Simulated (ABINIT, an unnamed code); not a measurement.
# TaAlO4 (Cmmm): G0W0 on several meshes in ABINIT, part 2 of 2

Aim: the GW shift of TaAlO4 (Cmmm) against the k mesh.

ABINIT 10.8.3; LDA and many-body steps on it, plane waves. Known limits of the many-body steps: not at the basis limit; no spin-orbit coupling; coarse k mesh.

So far. Step 4 (2×2×4): The gap on the mesh goes from 1.72 eV to 3.63 eV, a correction of +1.92 eV. Step 5 (Empty states on the mesh, 2×2×2 mesh, 68 bands): On this mesh the gap is 1.715 eV.

**7. 2×2×2**

This step: G0W0 on LDA, plane waves, norm-conserving pseudopotentials.

The input, run.abi:

```
acell 3*1.0 Angstrom
rprim 
  3.224356000000 -3.279989000000 0.000000000000
  3.224356000000 3.279989000000 0.000000000000
  0.000000000000 0.000000000000 3.013948000000
ntypat 3
znucl 73 13 8
natom 6
typat 1 2 3 3 3 3
xred 
  0.000000000000 0.000000000000 0.000000000000
  0.500000000000 0.500000000000 0.500000000000
  0.691802000000 0.691802000000 0.000000000000
  0.798437000000 0.201563000000 0.500000000000
  0.201563000000 0.798437000000 0.500000000000
  0.308198000000 0.308198000000 0.000000000000
pp_dirpath "pseudos"
pseudos "Ta.upf, Al.upf, O.upf"
ecut 36
ngkpt 2 2 2
nshiftk 1
shiftk 0 0 0
kptopt 1
chksymbreak 0
istwfk *1
occopt 1
irdwfk 1
optdriver 4
nband 62
gwcalctyp 0
ecutsigx 36
symsigma 1
nkptgw 1
kptgw 
  0.0000000000 0.0000000000 0.0000000000
bdgw 
  19 22
ecuteps 4.2
irdscr 1
ppmodel 1
indata_prefix "in"
outdata_prefix "out"
tmpdata_prefix "tmp"
```

Run with:

```
OMP_NUM_THREADS=1 mpirun -n 4 abinit run.abi > log
```

Numbers of over 12 decimals in the logs are rounded to 6 here.

The program printed:

```text
.Version 10.8.3 of ABINIT. v10.8.2 released Aug 2026.

 Symmetries : space group Cm m m (# 65); Bravais oC (1-face-center ortho.)
[... echo of the input left out ...]
== DATASET  1 ==================================================================
-   mpi_nproc: 4, omp_nthreads: 1 (-1 if OMP is not activated)

--- !DatasetInfo
iteration_state: {dtset: 1, }
dimensions: {natom: 6, nkpt: 6, mband: 62, nsppol: 1, nspinor: 1, nspden: 1, mpw: 4468, }
cutoff_energies: {ecut:  36.0, pawecutdg:  -1.0, }
electrons: {nelect:   4.00000000E+01, charge:   0.00000000E+00, occopt:   1.00000000E+00, tsmear:   1.00000000E-02, }

 SIGMA: Calculation of the GW corrections

 Based on a program developped by R.W. Godby, V. Olevano, G. Onida, and L. Reining.
 Incorporated in ABINIT by V. Olevano, G.-M. Rignanese, and M. Torrent.
.Using double precision arithmetic ; gwpc =  8

[... cell and pseudopotentials left out ...]
--------------------------------------------------------------------------------

 ==== K-mesh for the wavefunctions ====
 Number of points in the irreducible wedge :     6
[... list of points left out ...]
 Together with  8 symmetry operations and time-reversal symmetry
 yields     8 points in the full Brillouin Zone.

 ==== Q-mesh for screening function ====
 Number of points in the irreducible wedge :     6
[... list of points left out ...]
 Together with  8 symmetry operations and time-reversal symmetry
 yields     8 points in the full Brillouin Zone.

 vcoul_init : cutoff-mode = AUXILIARY_FUNCTION
 q-points for optical limit:   1
     1)      0.000010    0.000020    0.000030
 setmesh: FFT mesh size selected  =    48x   48x   32
          total number of points  =        73728

 Number of electrons calculated from density =   40.0000; Expected =   40.0000
[...]
number of k-points in IBZ                           6
 number of q-points in IBZ                           6
 number of symmetry operations                       8
 number of k-points in BZ                            8
 number of q-points in BZ                            8
 number of frequencies for dSigma/dE                 9
 frequency step for dSigma/dE [eV]                0.25
 number of omega for Sigma on real axis              0
 max omega for Sigma on real axis  [eV]           0.00
 zcut for avoiding poles [eV]                     0.10

 EPSILON^-1 parameters (SCR file):
 dimension of the eps^-1 matrix on file            181
 dimension of the eps^-1 matrix used               181
 number of plane-waves for wavefunctions          4431
 number of bands                                    62
 number of q-points in IBZ                           6
 number of frequencies                               2
 number of real frequencies                          1
 number of imag frequencies                          1

 matrix elements of self-energy operator (all in [eV])

 Perturbative Calculation

--- !SelfEnergy_ee
iteration_state: {dtset: 1, }
kpoint     : [   0.000,    0.000,    0.000, ]
spin       : 1
KS_gap     :    1.715
QP_gap     :    3.603
Delta_QP_KS:    1.888
data: !SigmaeeData |
     Band     E0 <VxcDFT>   SigX SigC(E0)      Z dSigC/dE  Sig(E)    E-E0       E
       19   5.090 -20.570 -25.400   5.009   0.796  -0.256 -20.428   0.142   5.231
       20   5.606 -20.144 -25.001   5.182   0.786  -0.272 -19.888   0.255   5.861
       21   7.321 -15.406  -9.221  -3.609   0.832  -0.202 -13.263   2.143   9.464
       22   9.624 -17.040 -10.335  -3.802   0.822  -0.216 -14.653   2.387  12.011

== END DATASET(S) ==============================================================
================================================================================

 -outvars: echo values of variables after computation  --------
           etotal      0.0000000000E+00
            nband          62
             nkpt           6
          spgroup          65
 [... the other variables as echoed above ...]

 Calculation completed.
```

This step gave:

| Property | Result |
| --- | --- |
| G0W0 gap on the points computed | 3.603 eV |
| starting gap on the mesh | 1.715 eV |
| k of the valence top | 0, 0, 0 |
| k of the conduction bottom | 0, 0, 0 |
| Z at the valence top | 0.786 |
| Z at the conduction bottom | 0.832 |
| least direct G0W0 gap on the computed points | 3.603 eV |

Against G0W0 in ABINIT (2×2×4 mesh, 62 bands, screening to 114.3 eV, Godby-Needs plasmon pole), the gap moves by −0.032 eV.

**8. Empty states on the mesh, 4×4×4 mesh, 68 bands**

This step: DFT, LDA, plane waves, norm-conserving pseudopotentials.

Edit run.abi of step 7 so:

```diff
@@ -19,3 +19,3 @@
 ecut 36
-ngkpt 2 2 2
+ngkpt 4 4 4
 nshiftk 1
@@ -24,18 +24,10 @@
 chksymbreak 0
+iscf -2
+irdden 1
 istwfk *1
-occopt 1
-irdwfk 1
-optdriver 4
-nband 62
-gwcalctyp 0
-ecutsigx 36
-symsigma 1
-nkptgw 1
-kptgw 
-  0.0000000000 0.0000000000 0.0000000000
-bdgw 
-  19 22
-ecuteps 4.2
-irdscr 1
-ppmodel 1
+nband 68
+nbdbuf 6
+tolwfr 1e-09
+nstep 60
+prtvol 0
 indata_prefix "in"
```

The program printed:

```text
.Version 10.8.3 of ABINIT. v10.8.2 released Aug 2026.

 Symmetries : space group Cm m m (# 65); Bravais oC (1-face-center ortho.)
[... echo of the input left out ...]
== DATASET  1 ==================================================================
-   mpi_nproc: 4, omp_nthreads: 1 (-1 if OMP is not activated)

--- !DatasetInfo
iteration_state: {dtset: 1, }
dimensions: {natom: 6, nkpt: 21, mband: 68, nsppol: 1, nspinor: 1, nspden: 1, mpw: 4468, }
cutoff_energies: {ecut:  36.0, pawecutdg:  -1.0, }
[...]
1.23838    1.32074    1.33832    1.33987    1.35156    1.36787    1.38041    1.42545
   1.43571    1.46140    1.47199    1.51197    1.51946    1.53604    1.58683    1.60461
   1.62092    1.64929    1.69422    1.73285
 prteigrs : prtvol=0 or 1, do not print more k-points.

== END DATASET(S) ==============================================================
================================================================================

 -outvars: echo values of variables after computation  --------
            nband          68
             nkpt          21
          spgroup          65
 [... the other variables as echoed above ...]

 Calculation completed.
```

Numbers from this step:

```yaml
gap: 1.715 eV
k_of_the_valence_top: 0, 0, 0
k_of_the_conduction_bottom: 0, 0, 0
least_direct_gap: 1.715 eV
k_points_computed: 21
lowest_point_of_the_top_converged_band_above_the_valence_top: 36.03 eV
```

On this mesh the gap is 1.715 eV.

**9. Screening, 4×4×4 mesh, 62 bands, screening to 114.3 eV**

This step: RPA screening on LDA, plane waves, norm-conserving pseudopotentials.

Edit run.abi of step 8 so:

```diff
@@ -24,10 +24,11 @@
 chksymbreak 0
-iscf -2
-irdden 1
 istwfk *1
-nband 68
-nbdbuf 6
-tolwfr 1e-09
-nstep 60
-prtvol 0
+occopt 1
+irdwfk 1
+optdriver 3
+nband 62
+ecuteps 4.2
+inclvkb 2
+awtr 1
+symchi 1
 indata_prefix "in"
```

The program printed:

```text
.Version 10.8.3 of ABINIT. v10.8.2 released Aug 2026.

 Symmetries : space group Cm m m (# 65); Bravais oC (1-face-center ortho.)
[... echo of the input left out ...]
== DATASET  1 ==================================================================
-   mpi_nproc: 4, omp_nthreads: 1 (-1 if OMP is not activated)

--- !DatasetInfo
iteration_state: {dtset: 1, }
dimensions: {natom: 6, nkpt: 21, mband: 62, nsppol: 1, nspinor: 1, nspden: 1, mpw: 4468, }
cutoff_energies: {ecut:  36.0, pawecutdg:  -1.0, }
[...]
--------------------------------------------------------------------------------
[... chi0 elements left out ...]
 For q-point:  0.000010 0.000020 0.000030
  dielectric constant =   5.3771
  dielectric constant without local fields =   5.7664

  Average fulfillment of the sum rule on Im[epsilon] for q-point    1 :     43.82  [%]
[... wings left out ...]
  q-point number  2        q = ( 0.250000, 0.000000, 0.000000) [r.l.u.]
--------------------------------------------------------------------------------
[... chi0 elements left out ...]
  Average fulfillment of the sum rule on Im[epsilon] for q-point    2 :     64.14  [%]

 [... 19 further q-points ...]
```

Numbers from this step:

```yaml
eps_infinity_with_local_fields_on_this_mesh_along_the_program_s_q_direction: 5.377
the_same_without_local_fields: 5.766
plasma_frequency: 29.41 eV
plane_waves_in_the_screening_matrix: 181
```

**10. 4×4×4**

This step: G0W0 on LDA, plane waves, norm-conserving pseudopotentials.

Edit run.abi of step 9 so:

```diff
@@ -27,8 +27,15 @@
 irdwfk 1
-optdriver 3
+optdriver 4
 nband 62
+gwcalctyp 0
+ecutsigx 36
+symsigma 1
+nkptgw 1
+kptgw 
+  0.0000000000 0.0000000000 0.0000000000
+bdgw 
+  19 22
 ecuteps 4.2
-inclvkb 2
-awtr 1
-symchi 1
+irdscr 1
+ppmodel 1
 indata_prefix "in"
```

The program printed:

```text
.Version 10.8.3 of ABINIT. v10.8.2 released Aug 2026.

 Symmetries : space group Cm m m (# 65); Bravais oC (1-face-center ortho.)
[... echo of the input left out ...]
== DATASET  1 ==================================================================
-   mpi_nproc: 4, omp_nthreads: 1 (-1 if OMP is not activated)

--- !DatasetInfo
iteration_state: {dtset: 1, }
dimensions: {natom: 6, nkpt: 21, mband: 62, nsppol: 1, nspinor: 1, nspden: 1, mpw: 4468, }
cutoff_energies: {ecut:  36.0, pawecutdg:  -1.0, }
[...]
20   5.606 -20.126 -25.475   5.236   0.783  -0.277 -20.215  -0.089   5.517
       21   7.321 -15.464  -9.593  -3.539   0.829  -0.206 -13.531   1.933   9.254
       22   9.624 -17.053 -10.502  -3.846   0.818  -0.222 -14.840   2.214  11.837

== END DATASET(S) ==============================================================
================================================================================

 -outvars: echo values of variables after computation  --------
           etotal      0.0000000000E+00
            nband          62
             nkpt          21
          spgroup          65
 [... the other variables as echoed above ...]

 Calculation completed.
```

Numbers from this step:

| Property | Result |
| --- | --- |
| G0W0 gap on the points computed | 3.737 eV |
| starting gap on the mesh | 1.715 eV |
| k of the valence top | 0, 0, 0 |
| k of the conduction bottom | 0, 0, 0 |
| least direct G0W0 gap on the computed points | 3.737 eV |

Against G0W0 in ABINIT (2×2×4 mesh, 62 bands, screening to 114.3 eV, Godby-Needs plasmon pole), the gap moves by +0.102 eV.

**11. Side by side**

```tsv
run	mesh	bands	screening cutoff (eV)	DFT gap (eV)	gap on the mesh (eV)	direct (eV)	ε∞ used
2×2×4	2×2×4	62	114.3	1.715	3.635	3.635	5.46
2×2×2	2×2×2	62	114.3	1.715	3.603	3.603	6.69
4×4×4	4×4×4	62	114.3	1.715	3.737	3.737	5.38
```

**12. Summary of results**

```yaml
2x2x4: 3.635 eV
2x2x2: 3.603 eV
4x4x4: 3.737 eV
known_limits: not at the basis limit; no spin-orbit coupling; coarse k mesh
```

**Reading.** 2×2×2: −0.032 eV against 2×2×4. 4×4×4: +0.102 eV against 2×2×4. Bands and cutoff are finite, so the gap is not at the basis limit. The miss can reach some tenths of an eV and take either sign; the mesh is an error of its own. In the G0W0 runs levels were corrected at 1 k point alone, so a gap called «on the mesh» is the least over those, and an edge elsewhere would be missed. The 2×2×4 mesh is coarse for this cell, which bears on the long-range parts of exchange and screening. The many-body steps are scalar-relativistic: spin-orbit coupling is not in them.

[Paths, hosts, dates, memory and timing lines, banners, echoed tables and standing remarks are left out of the program output.]

[Logs are printed without paths, hosts, clocks, repeated set-up lines and the standing remarks that a program may print on its own settings, such as how far it seeks lower states.]

[Runs of the session that timed out or met a known fault of the program may be left out.]

[Hosts, paths, dates, database ids (printed as entryN), source tags and the programs' standing remarks are cut or masked in the printed files.]

[G0W0 gaps are taken among the corrected bands and points alone; a level outside them can change the order at an edge.]

[Where the unnamed code stands beside ABINIT at settings called matched, ABINIT's density can come from a denser mesh and the files from another edition; pairs whose starting gaps differed by over 0.03 eV were left out, so agreement reads better than it is.]
